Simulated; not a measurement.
**V_F (site 2) in Ba2ZnF6 (I4/mmm), charge −1**

How does the lattice of Ba2ZnF6 (I4/mmm) respond to V_F (site 2) at charge −1, and which states lie at the filling edge? The model is a cell of 36 host atoms with 1 F taken out.

Calculated with an electronic-structure code; plane-wave PAW DFT, PBEsol; relaxation and single points of a defect supercell at fixed charge in a uniform background.

## 1. Set-up

The cell holds 35 atoms: 8 Ba, 4 Zn and 23 F. Its edges and angles: a = 8.216 Å, b = 8.216 Å, c = 8.441 Å, α = 104.1°, β = 104.1°, γ = 90.0°. It derives from Ba2ZnF6 (space group I4/mmm). Nearest the centre at fractional (0.691, 0.687, 0.758): Zn30 at 1.92 Å, F32 at 2.85 Å, F35 at 2.85 Å, F24 at 2.85 Å, F18 at 2.86 Å, F34 at 2.89 Å, F17 at 2.89 Å, F25 at 2.90 Å. The cell carries charge −1.

Screening for the image-charge correction: ε∞ = (2.72, 2.72, 2.66), ε0 = (22.51, 22.51, 20.31), computed on the host (DFPT, PBEsol).

The cell's shortest repeat is 8.2 Å. The defect is built on the structure that the defect-free cell relaxes to from random displacements, which lies below the symmetric one at these k-points.

## 2. Geometry, PBEsol

Each atom starts 0.05 Å or so off its site in a random direction. Forces are taken at one point at (¼, ¼, ¼). The cell holds 1 electron more than the neutral one, with a uniform background that keeps it neutral on the whole.

Contents of qm1.relax/input.yaml:

```yaml
crystal:
  lattice:
    - [0.0, -8.21559587, 0.0]
    - [8.21559587, 0.0, 0.0]
    - [-2.05389897, 2.05389897, 7.92570126]
  atoms:
    - { symbol: Ba, position: [0.42449292, 0.42372531, 0.69717259] }
    - { symbol: Ba, position: [0.07550339, 0.07629088, 0.30283903] }
    - { symbol: Zn, position: [0.24999362, 0.25000226, 1.09e-06] }
    - { symbol: F, position: [0.30910743, 0.31325108, 0.24190151] }
    - { symbol: F, position: [0.19086306, 0.18674865, 0.75810477] }
    - { symbol: F, position: [0.30941277, 0.00106619, 0.00302223] }
    - { symbol: F, position: [0.12640597, 0.37646796, 0.50114176] }
    - { symbol: F, position: [0.37359373, 0.12353315, 0.49887172] }
    - { symbol: F, position: [-0.00067031, 0.19093138, -0.00151678] }
    - { symbol: Ba, position: [0.4235326, 0.92453534, 0.69713505] }
    - { symbol: Ba, position: [0.07647369, 0.57545742, 0.30285954] }
    - { symbol: Zn, position: [0.25000229, 0.75000715, -1.253e-05] }
    - { symbol: F, position: [0.31193903, 0.80819072, 0.24187519] }
    - { symbol: F, position: [0.18808697, 0.69182675, 0.75809978] }
    - { symbol: F, position: [0.19058629, 0.49894162, -0.003027] }
    - { symbol: F, position: [0.12346407, 0.87353578, 0.49881178] }
    - { symbol: F, position: [0.3765601, 0.62645533, 0.50118077] }
    - { symbol: F, position: [0.00070754, 0.80911599, 0.00164194] }
    - { symbol: Ba, position: [0.92350755, 0.42450571, 0.69709893] }
    - { symbol: Ba, position: [0.5764676, 0.07547275, 0.30290059] }
    - { symbol: Zn, position: [0.74999841, 0.24999474, 4.64e-06] }
    - { symbol: F, position: [0.81190791, 0.30866623, 0.24190765] }
    - { symbol: F, position: [0.68806545, 0.19134318, 0.75810205] }
    - { symbol: F, position: [0.690696, -0.0009002, -0.00243644] }
    - { symbol: F, position: [0.62343483, 0.3735403, 0.49897182] }
    - { symbol: F, position: [0.87654252, 0.126448, 0.50101905] }
    - { symbol: F, position: [0.50066766, 0.3090436, 0.00151552] }
    - { symbol: Ba, position: [0.92451072, 0.9237064, 0.69708255] }
    - { symbol: Ba, position: [0.57548892, 0.57628232, 0.30290127] }
    - { symbol: Zn, position: [0.75000952, 0.75000277, 7.29e-06] }
    - { symbol: F, position: [0.80911736, 0.81283622, 0.24189965] }
    - { symbol: F, position: [0.80931844, 0.50089527, 0.00244543] }
    - { symbol: F, position: [0.62636242, 0.87646123, 0.5010494] }
    - { symbol: F, position: [0.873652, 0.62352976, 0.4989561] }
    - { symbol: F, position: [0.49930854, 0.69090361, -0.00164405] }
  host:
    repeats: [1, 1, 1]
    atoms:
      - { symbol: Ba, position: [0.42449292, 0.42372531, 0.69717259] }
      - { symbol: Ba, position: [0.07550339, 0.07629088, 0.30283903] }
      # ... 34 more atoms of the perfect host
total_charge: -1
basis:
  ecutwfc: 420
  xc_grid: 2
hamiltonian:
  xc: pbesol
  pseudopotentials: { kind: paw, paw: { folder: soft_1 }, xc_functional: pbe }
kpoints:
  mp_grid: { grid: [1, 1, 1], shift: [0.25, 0.25, 0.25] }
scf:
  occupations: { method: fixed }
  max_iter: 60
output:
  forces: true
  charged_corrections:
    epsilon: [2.72, 2.72, 2.66]
    static_epsilon: [22.51, 22.51, 20.31]
    defect_position: [0.690889, 0.687185, 0.758116]
relax:
  f_tol: 0.02
  max_steps: 80
  random_displacement: { amplitude: 0.05, seed: 8222 }
checkpoint:
  write: "../qm1.relax.run"
  compress: false
  write_wavefunctions: true
  write_every: 100000
```

The run is started by

```bash
$ dft run input.yaml --threads 4 --pin off --max-ram 15073MiB --backend cpu --events-out ev --progress --plain --runs-dir out
```

Numbers of over 12 decimals in the logs are rounded to 6 here.

What it wrote:

```text
[... repeated set-up lines and file paths are left out, and long positions are rounded to six places ...]
Engine: dft, aarch64-unknown-linux-gnu
Pseudopotentials: kind: paw
Pseudopotential: Ba, paw, valence charge 10, recommended cutoff 420 eV (normal), soft_1/Ba.paw
Pseudopotential: Zn, paw, valence charge 12, recommended cutoff 420 eV (normal), soft_1/Zn.paw
Pseudopotential: F, paw, valence charge 7, recommended cutoff 420 eV (normal), soft_1/F.paw
Functional definition: PBEsol
  exchange = pbesol_x
  correlation = pbesol_c
Crystal: 35 atoms, lattice volume = 534.953 Å³
Basis set: ecut = 420 eV, 10469 PW (Γ), exchange–correlation on 120×120×120 points (8 copies of the dense FFT grid, shifted against one another)
Bands: 180, of which v1, the nominal top of the filled ones, is band 145 counted from 1 (144 counted from 0)
Symmetry: 1 space group operations
k-points: 1
Non-local potential: Ba, projectors of the file, l = 0: 3, l = 1: 2, l = 2: 2, l = 3: 2
Non-local potential: Zn, projectors of the file, l = 0: 2, l = 1: 2, l = 2: 3, l = 3: 1
Non-local potential: F, projectors of the file, l = 0: 2, l = 1: 2, l = 2: 1
PAW form: soft (Blöchl's): semilocal exchange-correlation on the pseudo side does not see the compensation charge
PAW frozen core: Ba, regenerated for the run's functional, and the local potential with it (the file was generated under x = pbe(κ = 0.804, μ = 0.219515), c = pbe(β = 0.066725))
PAW frozen core: Zn, regenerated for the run's functional, and the local potential with it (the file was generated under x = pbe(κ = 0.804, μ = 0.219515), c = pbe(β = 0.066725))
PAW frozen core: F, regenerated for the run's functional, and the local potential with it (the file was generated under x = pbe(κ = 0.804, μ = 0.219515), c = pbe(β = 0.066725))
PAW one-centre angular grid: Ba, 194 points (default); XC on 64 Gauss nodes
PAW one-centre angular grid: Zn, 590 points (default); XC on 64 Gauss nodes
PAW one-centre angular grid: F, 110 points (default); XC on 64 Gauss nodes
Initial density: superposition of atomic densities (chi_scale 0.1, normalization cell, long waves kept (reshape's long-wave potential 0.23 eV rms))
Initial wavefunctions: pseudopotential atomic-orbital guess
Functional: x = pbesol(κ = 0.804, μ = 0.123457), c = pbesol(β = 0.046)
SCF iter   1: F=—  HF=-78524.699092 eV  |F-HF|=—  |Δ(HF+E_count)|=         —  Δρ=1.95e-1  dr2=1.79e2  ethr=3.10e-3  ⟨swp⟩=6.0  Hψ=679  notcnv=0  defer=32
preconditioner: auto → Resta (q_TF=auto, 2.464 Å⁻¹)  ε∞=5.0  [insulator: Δε(μ)=1.905 eV  Ē_g=13.280 eV  n_scr=132 (ndim 8)  ℏωp=26.6 eV  f_vac=0.000  ε∞_Penn≈5.0]
SCF iter   2: F=—  HF=-78482.770365 eV  |F-HF|=—  |Δ(HF+E_count)|=    4.19e1  Δρ=6.59e-2  dr2=1.64e1  ethr=3.10e-3  ⟨swp⟩=4.0  Hψ=444  notcnv=0  defer=31
SCF iter   3: F=—  HF=-78478.930196 eV  |F-HF|=—  |Δ(HF+E_count)|=    3.84e0  Δρ=2.27e-2  dr2=5.31e0  ethr=3.10e-3  ⟨swp⟩=2.0  Hψ=327  notcnv=0  defer=31
SCF iter   4: F=—  HF=-78477.361080 eV  |F-HF|=—  |Δ(HF+E_count)|=    1.57e0  Δρ=1.27e-2  dr2=6.92e-1  ethr=1.83e-3  ⟨swp⟩=3.0  Hψ=316  notcnv=0  defer=33
SCF iter   5: F=—  HF=-78477.169342 eV  |F-HF|=—  |Δ(HF+E_count)|=   1.92e-1  Δρ=3.13e-3  dr2=8.52e-2  ethr=2.39e-4  ⟨swp⟩=3.0  Hψ=290  notcnv=0  defer=33
SCF iter   6: F=—  HF=-78477.144089 eV  |F-HF|=—  |Δ(HF+E_count)|=   2.53e-2  Δρ=1.33e-3  dr2=9.11e-3  ethr=2.94e-5  ⟨swp⟩=4.0  Hψ=269  notcnv=0  defer=33
SCF iter   7: F=—  HF=-78477.146091 eV  |F-HF|=—  |Δ(HF+E_count)|=   2.00e-3  Δρ=8.26e-4  dr2=2.50e-3  ethr=3.14e-6  ⟨swp⟩=3.0  Hψ=320  notcnv=0  defer=33
SCF iter   8: F=—  HF=-78477.146154 eV  |F-HF|=—  |Δ(HF+E_count)|=   6.22e-5  Δρ=5.09e-4  dr2=8.76e-4  ethr=8.64e-7  ⟨swp⟩=2.0  Hψ=283  notcnv=0  defer=33
SCF iter   9: F=—  HF=-78477.145891 eV  |F-HF|=—  |Δ(HF+E_count)|=   2.63e-4  Δρ=1.39e-4  dr2=7.36e-5  ethr=3.02e-7  ⟨swp⟩=2.0  Hψ=264  notcnv=0  defer=33
SCF iter  10: F=—  HF=-78477.145885 eV  |F-HF|=—  |Δ(HF+E_count)|=   5.55e-6  Δρ=5.49e-5  dr2=1.20e-5  ethr=2.54e-8  ⟨swp⟩=2.0  Hψ=281  notcnv=0  defer=33
SCF iter  11: F=-78477.145887 eV  HF=-78477.145887 eV  |F-HF|=4.64e-7  |Δ(HF+E_count)|=   1.24e-6  Δρ=2.24e-5  dr2=2.49e-6  ethr=3.45e-9  ⟨swp⟩=4.0  Hψ=534  notcnv=0
SCF 1 converged in 11 iterations: F = -78477.145887 eV  dr2 = 2.49e-6
  greatest PAW one-centre occupation: 0.995 electrons in one spin orbital (limit 2), on the Zn atom at site 20 (counted from 0), in its partial waves of l = 2
relax step   1: F+E_penalty+E_count = -78477.14588709 eV  Δ(F+E_penalty+E_count) = +0.000e0 eV  max|allowed force component| = 2.100e0 eV/Å  Δτ_max = 0.0000 Å  (11 SCF iters, dr2 threshold 1.00e-5 eV, accepted)
[... the SCF cycles and remarks between the steps are left out from here to the last step ...]
relax step   2: F+E_penalty+E_count = -78477.78490169 eV  Δ(F+E_penalty+E_count) = -6.390e-1 eV  max|allowed force component| = 1.996e0 eV/Å  Δτ_max = 0.1948 Å  (7 SCF iters, dr2 threshold 1.00e-4 eV, accepted)
relax step   3: F+E_penalty+E_count = -78478.52385175 eV  Δ(F+E_penalty+E_count) = -7.390e-1 eV  max|allowed force component| = 5.809e-1 eV/Å  Δτ_max = 0.2000 Å  (7 SCF iters, dr2 threshold 1.00e-4 eV, accepted)
relax step   4: F+E_penalty+E_count = -78478.64043991 eV  Δ(F+E_penalty+E_count) = -1.166e-1 eV  max|allowed force component| = 2.170e-1 eV/Å  Δτ_max = 0.1404 Å  (6 SCF iters, dr2 threshold 2.86e-5 eV, accepted)
relax step   5: F+E_penalty+E_count = -78478.65543776 eV  Δ(F+E_penalty+E_count) = -1.500e-2 eV  max|allowed force component| = 6.305e-2 eV/Å  Δτ_max = 0.0624 Å  (7 SCF iters, dr2 threshold 3.99e-6 eV, accepted)
relax step   6: F+E_penalty+E_count = -78478.66034037 eV  Δ(F+E_penalty+E_count) = -4.903e-3 eV  max|allowed force component| = 6.255e-2 eV/Å  Δτ_max = 0.0245 Å  (8 SCF iters, accepted)
relax step   7: F+E_penalty+E_count = -78478.66160814 eV  Δ(F+E_penalty+E_count) = -1.268e-3 eV  max|allowed force component| = 3.752e-2 eV/Å  Δτ_max = 0.0162 Å  (7 SCF iters, accepted)
relax step   8: F+E_penalty+E_count = -78478.66204193 eV  Δ(F+E_penalty+E_count) = -4.338e-4 eV  max|allowed force component| = 1.451e-2 eV/Å  Δτ_max = 0.0161 Å  (6 SCF iters, dr2 threshold 5.07e-7 eV, accepted)
iter 1 solved again at ethr=3.65e-11 eV; its pass at ethr=3.10e-3 eV (dr2=1.06e-7 eV) is discarded
SCF iter   1: F=—  HF=-78478.661997 eV  |F-HF|=—  |Δ(HF+E_count)|=         —  Δρ=3.93e-6  dr2=1.06e-7  ethr=3.65e-11  ⟨swp⟩=2.0  Hψ=448  notcnv=0  defer=30
SCF iter   2: F=-78478.662042 eV  HF=-78478.662042 eV  |F-HF|=8.00e-9  |Δ(HF+E_count)|=   4.47e-5  Δρ=2.38e-6  dr2=5.05e-8  ethr=3.45e-11  ⟨swp⟩=3.0  Hψ=571  notcnv=0
SCF 9 converged in 2 iterations: F = -78478.662042 eV  dr2 = 5.05e-8
relax step   9: F+E_penalty+E_count = -78478.66204196 eV  Δ(F+E_penalty+E_count) = -2.935e-8 eV  max|allowed force component| = 1.452e-2 eV/Å  Δτ_max = 0.0000 Å  (2 SCF iters, accepted)
NSCF: frozen V_eff on 1 k-points
the band table was solved once a step of the walk had ended and its energy, with any forces and stress, was formed, with the checks that follow a solve (887 applications of the Hamiltonian). They found nothing against the state; [...]
SCF converged after 2 iterations
Free energy (F): -78478.662042 eV
Harris-Foulkes:  -78478.662042 eV  (|F-HF|=8.00e-9)
Internal energy: -78478.662042 eV  (E = F + TS)
E sigma→0 (E₀):  -78478.662042 eV
Fermi energy:    8.228861 eV
--- Per-component energies (eV) ---
  E_band       = -588.795982
  E_kinetic    = 6421.762796
  E_local      = -24389.990823  (includes V_loc(G=0)·N_el)
  E_nonlocal   = 6081.150327
  E_hartree    = 9255.907010
  E_xc         = -3645.252990
  E_vxc        = -3504.855128  (∫ρ·V_xc dr)
  E_paw        = -52888.696251  (= ΣΔE_a)
  E_vpaw       = -3708.690988  (= ΣTr[D̂ρ^β])
  E_aug_tail   = 0.015046  (compensation charges beyond the density's cutoff)
  E_ewald      = -19318.934262
  E_core_change = 5.377105  (= ΣΔE_core)
  E_smearing   = -0.000000  (= −TS)
  E_closure    = -0.000000  (closes the sum)
  E_deformation_potential = -16.132442  (in the stress; not in F)
  Σ components = -78478.662042   (vs F -78478.662042, Δ=0.00e0)
--- Forces (eV/Å), atoms counted from 1 ---
  atom   1  Ba     0.00281495     0.00119750    -0.00797026
  atom   2  Ba    -0.00511650     0.00334177    -0.00037794
  atom   3  Zn    -0.00270262     0.00444666     0.00458888
  atom   4  F      0.00158935    -0.00164900    -0.00136700
  atom   5  F      0.00091419     0.00206801    -0.00215908
  atom   6  F     -0.00947784    -0.00497148     0.00219297
  atom   7  F     -0.00056525    -0.00448490     0.00292895
  atom   8  F      0.00137467    -0.00041894    -0.00014297
  atom   9  F     -0.00406970     0.00822883     0.00211272
  atom  10  Ba    -0.00206606     0.00073488    -0.00336719
  atom  11  Ba     0.00217750     0.00123668    -0.00231703
  atom  12  Zn     0.00224262     0.00395801     0.00654793
  atom  13  F      0.00164541     0.00012642    -0.00547907
  atom  14  F     -0.00094256     0.00007268     0.00022748
  atom  15  F      0.01120384     0.00242938     0.00018376
  atom  16  F      0.00189531    -0.00312734     0.00293790
  atom  17  F     -0.00113437     0.00010354     0.00317026
  atom  18  F     -0.00236704     0.00118568    -0.00361362
  atom  19  Ba    -0.00033370     0.00076267     0.00178692
  atom  20  Ba    -0.00168813    -0.00386281     0.00140885
  atom  21  Zn     0.00290363     0.00251496     0.00354089
  atom  22  F      0.00193962     0.00626027    -0.00564464
  atom  23  F     -0.00028621     0.00250567     0.00023456
  atom  24  F     -0.00261606    -0.00340824     0.00095536
  atom  25  F     -0.00207861     0.00169983     0.00111883
  atom  26  F      0.00221689     0.00022504     0.00230258
  atom  27  F     -0.00336534    -0.01451314     0.00003594
  atom  28  Ba    -0.00004670     0.00280346    -0.00638300
  atom  29  Ba     0.00373317    -0.00542805    -0.00107583
  atom  30  Zn     0.00146242    -0.00354261    -0.01114178
  atom  31  F     -0.00166830     0.00484836     0.00263358
  atom  32  F      0.00138188    -0.00017330    -0.00169207
  atom  33  F      0.00045857     0.00204698     0.00728417
  atom  34  F     -0.00060156     0.00132357     0.00571805
  atom  35  F      0.00118030    -0.00838103     0.00069325
  max |Σ_I F_I| component: 1.60e-4 eV/Å
--- Charged-cell corrections in eV (Makov–Payne, q = -1.000 e, ε = [22.510, 22.510, 20.310]) ---
  F (periodic)     = -78478.662042  (uncorrected; the corrections below are reported, never added to it)
  E_corr1          = +0.116268  (monopole, q²α_M/2ε̄L, of the cell on which ε is isotropic)
  F Makov-Payne    = -78478.545774  (F + E_corr1; no measured alignment; for a localised charge, not one spread in a band: unchecked)
  no potential alignment in this run, which stands beside a crystal: run the host's input off dft write-host-input, and read the two finished runs by dft place-levels (neither reads a slab, a wire or a sheet, whose cell leaves a vacuum)
--- Band table (eV) ---
  k-point 0: bands = ["-18.6959", "-18.5876", "-18.5558", "-18.5164", [... 172 left out ...] "14.8510", "14.9485", "15.0065", "15.0789"]
--- Relaxed structure (9 steps of the walk, 9 accepted, 0 SCFs on fresh bases) ---
  F+E_penalty+E_count = -78478.66204196 eV   max|allowed force component| = 1.452e-2 eV/Å
  atoms:
    - { symbol: Ba, position: [0.419490, 0.424098, 0.693997] }
    - { symbol: Ba, position: [0.068674, 0.072940, 0.296908] }
    - { symbol: Zn, position: [0.251538, 0.252742, 0.002315] }
    - { symbol: F, position: [0.311339, 0.314498, 0.244397] }
    - { symbol: F, position: [0.189785, 0.191037, 0.757839] }
    - { symbol: F, position: [0.317307, 0.005624, -0.000886] }
    - { symbol: F, position: [0.123183, 0.377547, 0.496855] }
    - { symbol: F, position: [0.370684, 0.123743, 0.495768] }
    - { symbol: F, position: [0.003885, 0.182888, -0.000819] }
    - { symbol: Ba, position: [0.424981, 0.930738, 0.699306] }
    - { symbol: Ba, position: [0.071116, 0.581032, 0.300449] }
    - { symbol: Zn, position: [0.252398, 0.750266, 0.002465] }
    - { symbol: F, position: [0.321530, 0.812041, 0.250874] }
    - { symbol: F, position: [0.186393, 0.691100, 0.754794] }
    - { symbol: F, position: [0.180570, 0.496505, -0.000552] }
    - { symbol: F, position: [0.122259, 0.875971, 0.498939] }
    - { symbol: F, position: [0.380843, 0.630427, 0.503741] }
    - { symbol: F, position: [0.029659, 0.830644, 0.014435] }
    - { symbol: Ba, position: [0.924823, 0.421263, 0.699224] }
    - { symbol: Ba, position: [0.579417, 0.070775, 0.301666] }
    - { symbol: Zn, position: [0.749021, 0.252504, 0.002627] }
    - { symbol: F, position: [0.812346, 0.314871, 0.251172] }
    - { symbol: F, position: [0.687028, 0.190113, 0.754995] }
    - { symbol: F, position: [0.673285, 0.028126, 0.009953] }
    - { symbol: F, position: [0.624593, 0.377001, 0.502196] }
    - { symbol: F, position: [0.876697, 0.123213, 0.501188] }
    - { symbol: F, position: [0.495344, 0.319457, -0.001564] }
    - { symbol: Ba, position: [0.931955, 0.926278, 0.705427] }
    - { symbol: Ba, position: [0.579964, 0.580668, 0.298802] }
    - { symbol: Zn, position: [0.731476, 0.731882, -0.069364] }
    - { symbol: F, position: [0.799458, 0.802587, 0.217316] }
    - { symbol: F, position: [0.831754, 0.478833, 0.008806] }
    - { symbol: F, position: [0.633208, 0.876184, 0.508680] }
    - { symbol: F, position: [0.873477, 0.628036, 0.506624] }
    - { symbol: F, position: [0.476897, 0.669650, 0.001973] }
```

It took 35 s on 4 threads of Arm Neoverse V2, shared host; peak memory 0.91 GiB.

Step by step:

| step | energy less that of the first step (eV) | largest force component (eV/Å) |
| --- | --- | --- |
| 1 | 0.0000 | 2.1003 |
| 2 | -0.6390 | 1.9956 |
| 3 | -1.3780 | 0.5809 |
| 4 | -1.4946 | 0.2170 |
| 5 | -1.5096 | 0.0630 |
| 6 | -1.5145 | 0.0625 |
| 7 | -1.5157 | 0.0375 |
| 8 | -1.5162 | 0.0145 |
| 9 | -1.5162 | 0.0145 |

The atoms that moved most (Å, from the sites as typed, ahead of the random displacement, the mean shift of all atoms taken out):

| atom | dx | dy | dz | length |
| --- | --- | --- | --- | --- |
| Zn30 | -0.014 | 0.011 | -0.543 | 0.543 |
| F24 | 0.206 | 0.170 | 0.105 | 0.287 |
| F18 | 0.143 | -0.210 | 0.108 | 0.277 |
| F35 | -0.189 | 0.193 | 0.036 | 0.272 |
| F32 | -0.201 | -0.170 | 0.058 | 0.270 |
| F31 | -0.041 | 0.030 | -0.188 | 0.194 |
| F13 | 0.006 | -0.059 | 0.078 | 0.098 |
| F15 | -0.032 | 0.089 | 0.027 | 0.098 |

The relaxed structure:

```xyz
35
Lattice="0.0000 -8.2156 0.0000 8.2156 0.0000 0.0000 -2.0539 2.0539 7.9257" Properties=species:S:1:pos:R:3 pbc="T T T"
Ba    2.0588   -2.0210    5.5004
Ba   -0.0106    0.0456    2.3532
Zn    2.0717   -2.0618    0.0183
F     2.0818   -2.0559    1.9370
F     0.0130   -0.0027    6.0064
F     0.0480   -2.6087   -0.0070
F     2.0813    0.0085    3.9379
F    -0.0016   -2.0271    3.9293
F     1.5042   -0.0336   -0.0065
Ba    6.2103   -2.0552    5.5425
Ba    4.1564    0.0328    2.3813
Zn    6.1588   -2.0685    0.0195
F     6.1561   -2.1263    1.9884
F     4.1275    0.0189    5.9823
F     4.0802   -1.4846   -0.0044
F     6.1719    0.0203    3.9544
F     4.1447   -2.0942    3.9925
F     6.7946   -0.2140    0.1144
Ba    2.0248   -6.1618    5.5418
Ba   -0.0381   -4.1407    2.3909
Zn    2.0691   -6.1483    0.0208
F     2.0710   -6.1580    1.9907
F     0.0112   -4.0937    5.9839
F     0.2106   -5.5110    0.0789
F     2.0658   -4.0999    3.9803
F    -0.0171   -6.1732    3.9723
F     2.6277   -4.0728   -0.0124
Ba    6.1611   -6.2077    5.5910
Ba    4.1568   -4.1510    2.3682
Zn    6.1553   -6.1520   -0.5498
F     6.1474   -6.1217    1.7224
F     3.9158   -6.8153    0.0698
F     6.1536   -4.1574    4.0316
F     4.1191   -6.1356    4.0153
F     5.4975   -3.9139    0.0156
```

The largest force component ends at 0.0145 eV/Å, within the tolerance of 0.02 eV/Å. The energy fell by 1.52 eV, counted from the randomly displaced start.

The atoms nearest to the centre after the run:

| atom | distance (Å) |
| --- | --- |
| Zn30 | 1.368 |
| F34 | 2.836 |
| F17 | 2.858 |
| F33 | 2.859 |
| F25 | 2.865 |
| Ba19 | 2.941 |
| Ba1 | 2.963 |
| Ba28 | 2.972 |
| Ba10 | 2.996 |

(Part 1 of 2 ends here.)

[Logs are printed without paths, hosts, clocks, repeated set-up lines and the standing remarks that a program may print on its own settings, such as how far it seeks lower states.]

[Hosts, paths, dates, database ids (printed as entryN), source tags and the programs' standing remarks are cut or masked in the printed files.]

[A defect's name tells the site on which it was built; relaxed atoms can leave that site.]

[For some hosts the program warned that the k-mesh of the response run may be too coarse for force constants and the static dielectric constant; such warnings are not shown here.]
